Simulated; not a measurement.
# Collinear magnetic orders of HoTiSi, part 2 of 2

Does HoTiSi prefer parallel or opposed moments?

Plane-wave spin-polarised DFT; first run at r²SCAN with U = 3 eV on Ho f; each input names its own settings.

So far, largest site moment (μB): step 2 (order 1, typed as ferro ++) 4.19.

In doubt: a part-filled 4f shell, where there is one, can sit in one of many states (steps 5, 6), so energies may not be the lowest and differences between runs may mislead.

## 3. Start 2: antiferro +−

Level of this step: r²SCAN with U = 3 eV on Ho f; plane-wave spin-polarised DFT, collinear, default PAW files, self-consistent single point.

Opposed moments come next; the k mesh has the same density, so that energies compare.

Contents of input.yaml:

```yaml
crystal:
  lattice:
    - [4.00260871, 0.0, 0.0]
    - [0.0, 4.00260871, 0.0]
    - [0.0, 0.0, 7.60590506]
  atoms:
    - { symbol: Ho, position: [0.0, 0.5, 0.34805854], spin: 4.0 }
    - { symbol: Ho, position: [0.5, 0.0, 0.65194146], spin: -4.0 }
    - { symbol: Ti, position: [0.0, 0.0, 0.0] }
    - { symbol: Ti, position: [0.5, 0.5, 0.0] }
    - { symbol: Si, position: [0.0, 0.5, 0.76082744] }
    - { symbol: Si, position: [0.5, 0.0, 0.23917256] }
magnetization:
  spin_polarized: true
kpoints:
  mp_grid: { grid: [12, 12, 6] }
hamiltonian:
  xc: r2scan
  hubbard: { sites: [{ species: Ho, l: f, u_eff: 3.0 }] }
scf:
  occupations: { method: fermi_dirac, width: 0.05 }
  lower_state_search: "off"
checkpoint:
  write: ground.run
  compress: false
  write_wavefunctions: false
  write_every: 100000
```

On the command line:

```console
$ dft run input.yaml --threads 4 --pin off --max-ram 8192MiB --backend cpu --events-out ev --progress --plain --runs-dir out
```

Numbers of over 12 decimals in the logs are rounded to 6 here.

Output:

```text
Ho: projections on atomic orbitals take those of the free atom [Kr 4d10] 4f11 5s2 5p6 5d0 6s2, of charge +0.00 (hamiltonian.pseudopotentials.projection_atoms); the dataset's partial waves leave at most 4.5e-4 of an orbital's norm unspanned inside its sphere
Ti: projections on atomic orbitals take those of the free atom [Ne] 3s2 3p6 3d2 4s2, of charge +0.00 (hamiltonian.pseudopotentials.projection_atoms); the dataset's partial waves leave at most 4.1e-7 of an orbital's norm unspanned inside its sphere
Si: projections on atomic orbitals take those of the free atom [Ne] 3s2 3p2, of charge +0.00 (hamiltonian.pseudopotentials.projection_atoms); the dataset's partial waves leave at most 6.1e-8 of an orbital's norm unspanned inside its sphere
Engine: dft, aarch64-unknown-linux-gnu
Pseudopotentials: kind: paw
Pseudopotential: Ho, paw, valence charge 21, recommended cutoff 500 eV (meta_gga), Ho.paw
Pseudopotential: Ti, paw, valence charge 12, recommended cutoff 500 eV (meta_gga), Ti.paw
Pseudopotential: Si, paw, valence charge 4, recommended cutoff 500 eV (meta_gga), Si.paw
Functional definition: r2SCAN
  parameter k0 = 0.174
  parameter k1 = 0.065
  parameter a1 = 4.9479
  exchange = r2scan_x(k0 = k0, k1 = k1, a1 = a1)
  correlation = r2scan_c
Crystal: 6 atoms, lattice volume = 121.853 Å³
Basis set: ecut = 500 eV, 3099 PW (Γ), exchange–correlation on 120×120×240 points (64 copies of the dense FFT grid, shifted against one another)
Bands: 50, of which v1, the nominal top of the filled ones, is band 37 counted from 1 (36 counted from 0)
Symmetry: 8 space group operations
Space group: P4mm (ITA 99), of the structure as read, at distance tolerance 5.0e-5 Å
Magnetic group: BNS 129.413 (UNI 1073), of the structure as read, at distance tolerance 5.0e-5 Å
k-points: 112 of 864 (time reversal used)
Non-local potential: Ho, projectors of the file, l = 0: 3, l = 1: 2, l = 2: 2, l = 3: 3
Non-local potential: Ti, projectors of the file, l = 0: 3, l = 1: 2, l = 2: 3, l = 3: 1
Non-local potential: Si, projectors of the file, l = 0: 2, l = 1: 2, l = 2: 2
PAW form: soft (Blöchl's): semilocal exchange-correlation on the pseudo side does not see the compensation charge
PAW frozen core: Ho, regenerated for the run's functional (the file was generated under x = pbe(κ = 0.804, μ = 0.219515), c = pbe(β = 0.066725))
PAW frozen core: Ti, regenerated for the run's functional (the file was generated under x = pbe(κ = 0.804, μ = 0.219515), c = pbe(β = 0.066725))
PAW frozen core: Si, regenerated for the run's functional (the file was generated under x = pbe(κ = 0.804, μ = 0.219515), c = pbe(β = 0.066725))
PAW one-centre angular grid: Ho, 2702 points (default); XC on 160 Gauss nodes
PAW one-centre angular grid: Ti, 590 points (default); XC on 160 Gauss nodes
PAW one-centre angular grid: Si, 302 points (default); XC on 160 Gauss nodes
[...]
SCF iter   3: F=-28804.801350 eV  HF=-28934.853909 eV  |F-HF|=1.30e2  |Δ(HF+E_count)|=    7.69e1  Δρ=2.32e-1 (↑2.32e-1 ↓2.32e-1)  dr2=1.24e2  dr2_τ=4.38e-1  dr2_m=3.45e1  M=-0.000 μB ∫|m|=3.633 μB  β_m=0.30  ethr=3.10e-3  ⟨swp⟩=6.0  Hψ=36832  notcnv=0  defer=1023  κ⁻¹=7.7e-4(r=2)
SCF iter   4: F=-28933.151830 eV  HF=-28939.001868 eV  |F-HF|=5.85e0  |Δ(HF+E_count)|=    4.15e0  Δρ=6.02e-2 (↑6.02e-2 ↓5.96e-2)  dr2=1.32e1  dr2_τ=1.19e-1  dr2_m=8.00e-1  M=0.007 μB ∫|m|=6.165 μB  β_m=0.30  ethr=3.10e-3  ⟨swp⟩=4.0  Hψ=26786  notcnv=0  defer=492  κ⁻¹=1.5e-4(r=3)
SCF iter   5: F=-28909.273962 eV  HF=-28944.694371 eV  |F-HF|=3.54e1  |Δ(HF+E_count)|=    5.69e0  Δρ=1.06e-1 (↑1.06e-1 ↓8.76e-2)  dr2=3.60e1  dr2_τ=4.98e-2  dr2_m=2.17e0  M=0.238 μB ∫|m|=5.419 μB  β_m=0.30  ethr=3.10e-3  ⟨swp⟩=2.4  Hψ=24395  notcnv=0  defer=473  κ⁻¹=1.4e-4(r=4)
SCF iter   6: F=-28937.354076 eV  HF=-28947.569160 eV  |F-HF|=1.02e1  |Δ(HF+E_count)|=    2.87e0  Δρ=7.02e-2 (↑7.02e-2 ↓5.43e-2)  dr2=1.34e1  dr2_τ=4.87e-2  dr2_m=8.63e-1  M=0.744 μB ∫|m|=6.522 μB  β_m=0.30  ethr=3.10e-3  ⟨swp⟩=3.0  Hψ=23127  notcnv=0  defer=474  κ⁻¹=6.7e-5(r=5)
SCF iter   7: F=-28943.766055 eV  HF=-28950.110313 eV  |F-HF|=6.34e0  |Δ(HF+E_count)|=    2.54e0  Δρ=7.39e-2 (↑6.79e-2 ↓7.39e-2)  dr2=1.10e1  dr2_τ=4.30e-2  dr2_m=4.30e0  M=0.148 μB ∫|m|=8.150 μB  β_m=1.00  ethr=3.10e-3  ⟨swp⟩=5.1  Hψ=25963  notcnv=0  defer=412  κ⁻¹=4.6e-5(r=6)
SCF iter   8: F=-28850.505177 eV  HF=-28953.144927 eV  |F-HF|=1.03e2  |Δ(HF+E_count)|=    3.03e0  Δρ=1.86e-1 (↑9.20e-2 ↓1.86e-1)  dr2=9.64e1  dr2_τ=9.07e-2  dr2_m=7.35e0  M=1.234 μB ∫|m|=10.454 μB  β_m=1.00  ethr=3.10e-3  ⟨swp⟩=5.3  Hψ=32835  notcnv=0  defer=911  κ⁻¹=1.2e-5(r=7)
SCF iter   9: F=-28788.064012 eV  HF=-28951.729328 eV  |F-HF|=1.64e2  |Δ(HF+E_count)|=    1.42e0  Δρ=1.94e-1 (↑1.37e-1 ↓1.94e-1)  dr2=1.54e2  dr2_τ=2.51e-1  dr2_m=2.49e0  M=1.889 μB ∫|m|=11.874 μB  β_m=1.00  ethr=3.10e-3  ⟨swp⟩=4.5  Hψ=26118  notcnv=0  defer=710  κ⁻¹=1.2e-5(r=8)
[...]
spin-set hold released at iteration 16 (site moments' squared step at or under half its running peak, from the soft ceiling on): the magnetisation degrees of freedom join the quasi-Newton model from the next iteration; the mixer history was flushed
[...]
SCF iter  40: F=-28954.632475 eV  HF=-28954.631748 eV  |F-HF|=7.28e-4  |Δ(HF+E_count)|=   2.17e-4  Δρ=6.04e-4 (↑4.49e-4 ↓6.04e-4)  dr2=3.31e-4  dr2_τ=1.82e-5  dr2_m=2.93e-4  M=0.595 μB ∫|m|=8.831 μB  β_m=1.20  ethr=2.67e-7  ⟨swp⟩=2.0  Hψ=15130  notcnv=0  defer=579  κ⁻¹=2.0e-4(r=8)
SCF iter  41: F=-28954.632379 eV  HF=-28954.631689 eV  |F-HF|=6.89e-4  |Δ(HF+E_count)|=   5.85e-5  Δρ=5.89e-4 (↑4.38e-4 ↓5.89e-4)  dr2=3.02e-4  dr2_τ=1.72e-5  dr2_m=2.77e-4  M=0.602 μB ∫|m|=8.832 μB  β_m=1.20  ethr=2.67e-7  ⟨swp⟩=1.2  Hψ=11713  notcnv=0  defer=579  κ⁻¹=4.1e-5(r=8)
SCF iter  42: F=-28954.631919 eV  HF=-28954.631174 eV  |F-HF|=7.45e-4  |Δ(HF+E_count)|=   5.15e-4  Δρ=4.59e-4 (↑3.93e-4 ↓4.59e-4)  dr2=1.46e-4  dr2_τ=1.18e-5  dr2_m=1.85e-4  M=0.644 μB ∫|m|=8.851 μB  β_m=1.20  ethr=2.67e-7  ⟨swp⟩=2.6  Hψ=18421  notcnv=0  defer=579  κ⁻¹=5.0e-5(r=8)
SCF iter  43: F=-28954.631921 eV  HF=-28954.631170 eV  |F-HF|=7.51e-4  |Δ(HF+E_count)|=   4.03e-6  Δρ=4.67e-4 (↑3.93e-4 ↓4.67e-4)  dr2=1.57e-4  dr2_τ=1.19e-5  dr2_m=1.89e-4  M=0.643 μB ∫|m|=8.850 μB  β_m=1.20  ethr=1.98e-7  ⟨swp⟩=1.1  Hψ=11623  notcnv=0  defer=581  κ⁻¹=2.2e-4(r=8)
Error: SIGTERM received: cancelled by the caller after 43 completed SCF iterations
```

Run time: 4.8 min. Hardware: 4 threads of Arm Neoverse V2, shared host; peak memory 1.9 GiB.

Residual by cycle:

cycle, log10 residual and a bar from the least value:
```
        1        2.5 ##############################
        5        1.6 ##########################
        9        2.2 #############################
       12        1.3 ########################
       16        1.7 ##########################
       20       -0.5 ################
       24       -0.4 ################
       28       -1.6 ###########
       32       -2.0 ########
       35       -3.3 ##
       39       -3.6 #
       43       -3.8
```

The run was cut off at its time limit.

After 43 cycles the residual stands at 1.6e-4.

The program's message: “Error: SIGTERM received: cancelled by the caller after 43 completed SCF iterations”

## 4. Order 3, typed as antiferro q=(0,1/2,0) +−+−

Wavevectors q are in fractions of the reciprocal vectors of the first cell as typed.

The cell is doubled to 12 atoms to hold this order.

input.yaml, the sections that differ from step 3:

```yaml
crystal:
  lattice:
    - [4.00260871, 0.0, 0.0]
    - [0.0, 8.00521742, 0.0]
    - [0.0, 0.0, 7.60590506]
  atoms:
    - { symbol: Ho, position: [0.0, 0.25, 0.34805854], spin: 4.0 }
    - { symbol: Ho, position: [0.0, 0.75, 0.34805854], spin: -4.0 }
    - { symbol: Ho, position: [0.5, 0.0, 0.65194146], spin: 4.0 }
    - { symbol: Ho, position: [0.5, 0.5, 0.65194146], spin: -4.0 }
    - { symbol: Ti, position: [0.0, 0.0, 0.0] }
    - { symbol: Ti, position: [0.0, 0.5, 0.0] }
    - { symbol: Ti, position: [0.5, 0.25, 0.0] }
    - { symbol: Ti, position: [0.5, 0.75, 0.0] }
    - { symbol: Si, position: [0.0, 0.25, 0.76082744] }
    - { symbol: Si, position: [0.0, 0.75, 0.76082744] }
    - { symbol: Si, position: [0.5, 0.0, 0.23917256] }
    - { symbol: Si, position: [0.5, 0.5, 0.23917256] }
kpoints:
  mp_grid: { grid: [12, 6, 6] }
# magnetization, hamiltonian, scf, checkpoint: as in step 3
```

Output:

```text
Ho: projections on atomic orbitals take those of the free atom [Kr 4d10] 4f11 5s2 5p6 5d0 6s2, of charge +0.00 (hamiltonian.pseudopotentials.projection_atoms); the dataset's partial waves leave at most 4.5e-4 of an orbital's norm unspanned inside its sphere
Ti: projections on atomic orbitals take those of the free atom [Ne] 3s2 3p6 3d2 4s2, of charge +0.00 (hamiltonian.pseudopotentials.projection_atoms); the dataset's partial waves leave at most 4.1e-7 of an orbital's norm unspanned inside its sphere
[...]
SCF iter  33: F=-57908.185153 eV  HF=-57908.686782 eV  |F-HF|=5.02e-1  |Δ(HF+E_count)|=   3.15e-1  Δρ=1.40e-2 (↑1.40e-2 ↓1.40e-2)  dr2=9.89e-1  dr2_τ=1.31e-3  dr2_m=2.30e-1  M=0.000 μB ∫|m|=17.930 μB  β_m=0.30  ethr=1.53e-4  ⟨swp⟩=3.2  Hψ=18538  notcnv=0  defer=1687  κ⁻¹=2.3e-6(r=8)
SCF iter  34: F=-57908.796768 eV  HF=-57909.047548 eV  |F-HF|=2.51e-1  |Δ(HF+E_count)|=   3.61e-1  Δρ=1.02e-2 (↑1.02e-2 ↓1.02e-2)  dr2=5.31e-1  dr2_τ=9.77e-4  dr2_m=1.24e-1  M=0.000 μB ∫|m|=18.367 μB  β_m=0.30  ethr=1.53e-4  ⟨swp⟩=5.2  Hψ=40273  notcnv=0  defer=1663  κ⁻¹=2.0e-6(r=8)
Error: SIGTERM received: cancelled by the caller after 34 completed SCF iterations
```

It took 4.7 min on 4 threads; peak memory 6.5 GiB.

Residual by cycle:

cycle, log10 residual and a bar from the least value:
```
        1        2.8 #############################
        4        1.2 ################
        7        2.6 ###########################
       10        3.0 ##############################
       13        1.5 ##################
       16        0.9 #############
       19        0.6 ###########
       22        1.6 ###################
       25        1.8 #####################
       28        1.2 ################
       31       -0.6 
       34       -0.3 ###
```

The run was cut off at its time limit.

After 34 cycles the residual stands at 0.53.

The program's message: “Error: SIGTERM received: cancelled by the caller after 34 completed SCF iterations”

## 5. Order 4, typed as antiferro q=(0,0,1/2) +−+−

A self-consistent run from these starting moments shows which magnetic state they lead to.

The cell is doubled to 12 atoms to hold this order.

input.yaml, the sections that differ from step 4:

```yaml
crystal:
  lattice:
    - [4.00260871, 0.0, 0.0]
    - [0.0, 4.00260871, 0.0]
    - [0.0, 0.0, 15.21181012]
  atoms:
    - { symbol: Ho, position: [0.0, 0.5, 0.17402927], spin: 4.0 }
    - { symbol: Ho, position: [0.0, 0.5, 0.67402927], spin: -4.0 }
    - { symbol: Ho, position: [0.5, 0.0, 0.32597073], spin: 4.0 }
    - { symbol: Ho, position: [0.5, 0.0, 0.82597073], spin: -4.0 }
    - { symbol: Ti, position: [0.0, 0.0, 0.0] }
    - { symbol: Ti, position: [0.0, 0.0, 0.5] }
    - { symbol: Ti, position: [0.5, 0.5, 0.0] }
    - { symbol: Ti, position: [0.5, 0.5, 0.5] }
    - { symbol: Si, position: [0.0, 0.5, 0.38041372] }
    - { symbol: Si, position: [0.0, 0.5, 0.88041372] }
    - { symbol: Si, position: [0.5, 0.0, 0.11958628] }
    - { symbol: Si, position: [0.5, 0.0, 0.61958628] }
kpoints:
  mp_grid: { grid: [12, 12, 3] }
# magnetization, hamiltonian, scf, checkpoint: as in step 4
```

Output:

```text
[...]
Crystal: 12 atoms, lattice volume = 243.707 Å³
Basis set: ecut = 500 eV, 6183 PW (Γ), exchange–correlation on 120×120×480 points (64 copies of the dense FFT grid, shifted against one another)
Bands: 99, of which v1, the nominal top of the filled ones, is band 74 counted from 1 (73 counted from 0)
Symmetry: 16 space group operations
[...]
k-points: 56 of 432
[...]
Free energy (F): -57909.531209 eV
[...]
Internal energy: -57909.440901 eV  (E = F + TS)
E sigma→0 (E₀):  -57909.486055 eV
Entropy (-TS):   -0.090308 eV (-7.526 meV/atom)
Fermi energy:    12.444551 eV
[...]
Occupation matrices written to <dir>
[key lines of the parts left out:]
SCF converged after 25 iterations
Magnetization: 0.0000 μB (74.0000 up, 74.0000 down)
```

Run time: 1.9 min. Hardware: 4 threads; peak memory 3.5 GiB.

The run ends antiferromagnetic, with moments up to 4.22 μB, 20.0 meV an atom above the first run in free energy.

## 6. Start 5: antiferro q=(1/2,1/2,0) +−+−

The density is converged from the given moments; the state reached depends on that start.

The cell is doubled to 12 atoms to hold this order.

This run holds the same structure in another cell (a 4.003 → 8.005 Å, b 4.003 → 5.661 Å, c 15.212 → 7.606 Å, γ 90.0 → 45.0°).

input.yaml, the sections that differ from step 5:

```yaml
crystal:
  lattice:
    - [8.00521742, 0.0, 0.0]
    - [4.00260871, 4.00260871, 0.0]
    - [0.0, 0.0, 7.60590506]
  atoms:
    - { symbol: Ho, position: [0.75, 0.5, 0.34805854], spin: 4.0 }
    - { symbol: Ho, position: [0.25, 0.5, 0.34805854], spin: -4.0 }
    - { symbol: Ho, position: [0.25, 0.0, 0.65194146], spin: 4.0 }
    - { symbol: Ho, position: [0.75, 0.0, 0.65194146], spin: -4.0 }
    - { symbol: Ti, position: [0.0, 0.0, 0.0] }
    - { symbol: Ti, position: [0.5, 0.0, 0.0] }
    - { symbol: Ti, position: [0.0, 0.5, 0.0] }
    - { symbol: Ti, position: [0.5, 0.5, 0.0] }
    - { symbol: Si, position: [0.75, 0.5, 0.76082744] }
    - { symbol: Si, position: [0.25, 0.5, 0.76082744] }
    - { symbol: Si, position: [0.25, 0.0, 0.23917256] }
    - { symbol: Si, position: [0.75, 0.0, 0.23917256] }
kpoints:
  mp_grid: { grid: [6, 12, 6] }
# magnetization, hamiltonian, scf, checkpoint: as in step 5
```

Output:

```text
[...]
Crystal: 12 atoms, lattice volume = 243.707 Å³
Basis set: ecut = 500 eV, 6191 PW (Γ), exchange–correlation on 240×180×240 points (64 copies of the dense FFT grid, shifted against one another)
Bands: 99, of which v1, the nominal top of the filled ones, is band 74 counted from 1 (73 counted from 0)
Symmetry: 8 space group operations
[...]
k-points: 100 of 432
[...]
Free energy (F): -57909.245496 eV
[...]
Internal energy: -57909.153052 eV  (E = F + TS)
E sigma→0 (E₀):  -57909.199274 eV
Entropy (-TS):   -0.092444 eV (-7.704 meV/atom)
Fermi energy:    12.463023 eV
[...]
Occupation matrices written to <dir>
[key lines of the parts left out:]
SCF converged after 31 iterations
Magnetization: 0.0000 μB (74.0000 up, 74.0000 down)
```

Elapsed: 4.3 min, on 4 threads; peak memory 5.3 GiB.

The run ends antiferromagnetic, with moments up to 4.09 μB, 43.8 meV an atom above the first run in free energy.

## 7. Ranking

Lowest of the starts tried; no proof of the ground state. Ranking, by row:

```
                 typed order        final state  order kept  energy over the lowest (meV an atom)  energy (meV a magnetic atom)  largest moment (μB)  net moment (μB a cell)  atoms
                    ferro ++      ferromagnetic         yes                                     0                             0                4.195                   7.172      6
  antiferro q=(0,0,1/2) +-+-  antiferromagnetic         yes                                 20.02                         60.07                4.215                       0     12
antiferro q=(1/2,1/2,0) +-+-  antiferromagnetic         yes                                 43.83                         131.5                4.085                       0     12
```

## 8. Outcome

```json
{
 "lowest state found": "ferromagnetic (typed ferro ++)",
 "largest site moment in that state": "4.19 μB",
 "net moment a cell in that state": "7.17 μB",
 "next state": "antiferromagnetic, 60.1 meV a magnetic atom higher"
}
```

In words: Of the runs that finished, the ferromagnetic state from the start «ferro ++» lies lowest, with moments up to 4.19 μB, 60 meV a magnetic atom below the next, an antiferromagnetic state. The moments on Ho change by no more than 4 % between the orders, so they keep their size. Not in the ranking, since the run did not finish: «antiferro +−» and «antiferro q=(0,1/2,0) +−+−».

**Limits.** Only free energies at a smearing of 0.05 eV are compared; with states at the Fermi level the differences shift at zero width. Only 3 distinct collinear end states were compared; further patterns, canted and longer-period orders are not in the ranking. The cell is a computed entry of a database, at its computed volume; whether it is the phase that this substance takes at low temperature was not checked, so the results belong to this structure alone. The program's own search for lower states was off in the run that this rests on. Open f shells have many stationary orbital fillings and no spin–orbit coupling acts here, so the state need not be the lowest and spin-only moments miss the orbital part.

[Logs and program files are shortened in this print: banners, set-up blocks, solver, clock and traceback lines can be left out without a mark of their own.]

[Logs are printed without paths, hosts, clocks, repeated set-up lines and the standing remarks that a program may print on its own settings, such as how far it seeks lower states.]

[Hosts, paths, dates, database ids (printed as entryN), source tags and the programs' standing remarks are cut or masked in the printed files.]

[Where a cell is said to come from a database of computed structures, the database is the Materials Project.]
